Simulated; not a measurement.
## YCr2Si2C: which magnetic order is lowest

Does YCr2Si2C prefer parallel or opposed moments?

Main program and level: unnamed code; LDA; plane-wave spin-polarised DFT, collinear, default PAW files, self-consistent single point.

This is a report of a sequence of runs, with most program output left out.

## (1) The structure

It takes space group P4/mmm (No. 123, tetragonal). The conventional cell has a = 3.965 Å, b = 3.965 Å, c = 5.257 Å, α = 90.00°, β = 90.00°, γ = 90.00°. Y has 2 C at 2.63 Å and 8 Si at 3.05 Å nearest. Nearest to Cr lie 2 C at 1.98 Å and 4 Si at 2.44 Å. Si has 2 Si at 2.41 to 2.85 Å and 4 Cr at 2.44 Å and 4 Y at 3.05 Å nearest. Nearest to C lie 4 Cr at 1.98 Å and 2 Y at 2.63 Å. Farther neighbours are not listed.

Coordinates:

```
Y Cr Si C
1.0
     3.96542    0.00000    0.00000
     0.00000    3.96542    0.00000
     0.00000    0.00000    5.25687
Y Cr Si C
1 2 2 1
Direct
  0.00000 0.00000 0.50000
  0.00000 0.50000 0.00000
  0.50000 0.00000 0.00000
  0.50000 0.50000 0.27101
  0.50000 0.50000 0.72899
  0.00000 0.00000 0.00000
```

## (2) Order 1, typed as ferro ++

The density is converged from the given moments; the state reached depends on that start.

All moments start parallel, the simplest order.

The input, input.yaml:

```yaml
crystal:
  lattice:
    - [3.965421, 0.0, 0.0]
    - [0.0, 3.965421, 0.0]
    - [0.0, 0.0, 5.256871]
  atoms:
    - { symbol: "Y", position: [0.0, 0.0, 0.5] }
    - { symbol: Cr, position: [0.0, 0.5, 0.0], spin: 2.5 }
    - { symbol: Cr, position: [0.5, 0.0, 0.0], spin: 2.5 }
    - { symbol: Si, position: [0.5, 0.5, 0.271013] }
    - { symbol: Si, position: [0.5, 0.5, 0.728987] }
    - { symbol: C, position: [0.0, 0.0, 0.0] }
magnetization:
  spin_polarized: true
kpoints:
  mp_grid: { grid: [8, 8, 6] }
hamiltonian:
  xc: lda
scf:
  occupations: { method: fermi_dirac, width: 0.05 }
  lower_state_search: "off"
checkpoint:
  write: ground.run
  compress: false
  write_wavefunctions: false
  write_every: 100000
```

Command:

```
$ dft run input.yaml --threads 4 --pin off --max-ram 8192MiB --backend cpu --events-out ev --progress --plain --runs-dir out
```

The job ended after 11 s (4 threads of Arm Neoverse V1, shared host; peak memory 0.55 GiB).

Site moment by atom:

| atom | site moment (μB) |
| --- | --- |
| Y1 | -0.005 |
| Cr2 | 0.389 |
| Cr3 | 0.389 |
| Si4 | -0.009 |
| Si5 | -0.009 |
| C6 | -0.038 |

The run ends ferromagnetic, with moments up to 0.389 μB.

## (3) Start 2: antiferro +−

Now an order with opposed moments, at the same cutoff and smearing.

input.yaml: that of step 2 with these lines changed.

```diff
@@ -8,3 +8,3 @@
     - { symbol: Cr, position: [0.0, 0.5, 0.0], spin: 2.5 }
-    - { symbol: Cr, position: [0.5, 0.0, 0.0], spin: 2.5 }
+    - { symbol: Cr, position: [0.5, 0.0, 0.0], spin: -2.5 }
     - { symbol: Si, position: [0.5, 0.5, 0.271013] }
```

The job ended after 26 s (4 threads; peak memory 0.68 GiB; 1.7 min of CPU time).

The site moment vanishes on all atoms.

The run ends non-magnetic by the rule used here (no moment over 0.15 μB; the largest is 0.000), 0.877 meV an atom above the first run in free energy.

## (4) Order 3, typed as antiferro q=(0,0,1/2) +−+−

Wavevectors q are in fractions of the reciprocal vectors of the first cell as typed.

The cell is doubled to 12 atoms to hold this order.

input.yaml, the sections that differ from step 3:

```yaml
crystal:
  lattice:
    - [3.965421, 0.0, 0.0]
    - [0.0, 3.965421, 0.0]
    - [0.0, 0.0, 10.513742]
  atoms:
    - { symbol: "Y", position: [0.0, 0.0, 0.25] }
    - { symbol: "Y", position: [0.0, 0.0, 0.75] }
    - { symbol: Cr, position: [0.0, 0.5, 0.0], spin: 2.5 }
    - { symbol: Cr, position: [0.0, 0.5, 0.5], spin: -2.5 }
    - { symbol: Cr, position: [0.5, 0.0, 0.0], spin: 2.5 }
    - { symbol: Cr, position: [0.5, 0.0, 0.5], spin: -2.5 }
    - { symbol: Si, position: [0.5, 0.5, 0.1355065] }
    - { symbol: Si, position: [0.5, 0.5, 0.6355065] }
    - { symbol: Si, position: [0.5, 0.5, 0.3644935] }
    - { symbol: Si, position: [0.5, 0.5, 0.8644935] }
    - { symbol: C, position: [0.0, 0.0, 0.0] }
    - { symbol: C, position: [0.0, 0.0, 0.5] }
kpoints:
  mp_grid: { grid: [8, 8, 3] }
# magnetization, hamiltonian, scf, checkpoint: as in step 3
```

Run time: 16 s. Hardware: 4 threads; peak memory 0.86 GiB; 64 s of CPU time.

Site moment by atom:

| atom | site moment (μB) |
| --- | --- |
| Y1 | 0.000 |
| Y2 | 0.000 |
| Cr3 | 0.363 |
| Cr4 | -0.363 |
| Cr5 | 0.363 |
| Cr6 | -0.363 |
| Si7 | -0.006 |
| Si8 | 0.006 |
| Si9 | 0.006 |
| Si10 | -0.006 |
| C11 | -0.035 |
| C12 | 0.035 |

The run ends antiferromagnetic, with moments up to 0.363 μB, 0.763 meV an atom above the first run in free energy.

## (5) Order 4, typed as antiferro q=(0,1/2,0) +−+−

A self-consistent run from these starting moments shows which magnetic state they lead to.

The cell is doubled to 12 atoms to hold this order.

This run holds the same structure in another cell (b 3.965 → 7.931 Å, c 10.514 → 5.257 Å).

input.yaml, the sections that differ from step 4:

```yaml
crystal:
  lattice:
    - [3.965421, 0.0, 0.0]
    - [0.0, 7.930842, 0.0]
    - [0.0, 0.0, 5.256871]
  atoms:
    - { symbol: "Y", position: [0.0, 0.0, 0.5] }
    - { symbol: "Y", position: [0.0, 0.5, 0.5] }
    - { symbol: Cr, position: [0.0, 0.25, 0.0], spin: 2.5 }
    - { symbol: Cr, position: [0.0, 0.75, 0.0], spin: -2.5 }
    - { symbol: Cr, position: [0.5, 0.0, 0.0], spin: 2.5 }
    - { symbol: Cr, position: [0.5, 0.5, 0.0], spin: -2.5 }
    - { symbol: Si, position: [0.5, 0.25, 0.271013] }
    - { symbol: Si, position: [0.5, 0.75, 0.271013] }
    - { symbol: Si, position: [0.5, 0.25, 0.728987] }
    - { symbol: Si, position: [0.5, 0.75, 0.728987] }
    - { symbol: C, position: [0.0, 0.0, 0.0] }
    - { symbol: C, position: [0.0, 0.5, 0.0] }
kpoints:
  mp_grid: { grid: [8, 4, 6] }
# magnetization, hamiltonian, scf, checkpoint: as in step 4
```

Elapsed: 53 s, on 4 threads; peak memory 1 GiB; 3.5 min of CPU time.

The run ends non-magnetic by the rule used here (no moment over 0.15 μB; the largest is 0.000), 0.877 meV an atom above the first run in free energy.

## (6) The states side by side

Lowest of the starts tried; no proof of the ground state; «order kept» is no where a typed moment turned over or fell under 0.15 μB. Ranking, by row:

| typed order | final state | order kept | energy over the lowest (meV an atom) | energy (meV a magnetic atom) | largest moment (μB) | net moment (μB a cell) | atoms |
| --- | --- | --- | --- | --- | --- | --- | --- |
| ferro ++ | ferromagnetic | yes | 0 | 0 | 0.389 | 0.881 | 6 |
| antiferro q=(0,0,1/2) +-+- | antiferromagnetic | yes | 0.763 | 2.29 | 0.363 | 0 | 12 |
| antiferro +- | non-magnetic | no | 0.877 | 2.631 | 0 | 0 | 6 |
| antiferro q=(0,1/2,0) +-+- | non-magnetic | no | 0.877 | 2.631 | 0 | 0 | 12 |

## (7) Results

```yaml
lowest_state_found: ferromagnetic (typed ferro ++)
largest_site_moment_in_that_state: 0.389 μB
net_moment_a_cell_in_that_state: 0.88 μB
next_state: antiferromagnetic, 2.29 meV a magnetic atom higher
```

Of the runs that finished, the ferromagnetic state from the start «ferro ++» lies lowest, with moments up to 0.389 μB, 2.3 meV a magnetic atom below the next, an antiferromagnetic state. 2 of 4 starts lost or turned typed moments, so their energies belong to the state reached, not the one typed. These are free energies at a smearing of 0.05 eV; extrapolated to zero width the step to the next state is 3.88 meV a magnetic atom.

**Limits.** Only free energies at a smearing of 0.05 eV are compared; with states at the Fermi level the differences shift at zero width. Only 3 distinct collinear end states were compared; further patterns, canted and longer-period orders are not in the ranking. The cell is a computed entry of a database, at its computed volume; whether it is the phase that this substance takes at low temperature was not checked, so the results belong to this structure alone. The program's own search for lower states was off in the run that this rests on.

[Logs and program files are shortened in this print: banners, set-up blocks, solver, clock and traceback lines can be left out without a mark of their own.]

[Logs are printed without paths, hosts, clocks, repeated set-up lines and the standing remarks that a program may print on its own settings, such as how far it seeks lower states.]

[Hosts, paths, dates, database ids (printed as entryN), source tags and the programs' standing remarks are cut or masked in the printed files.]

[Where a cell is said to come from a database of computed structures, the database is the Materials Project.]
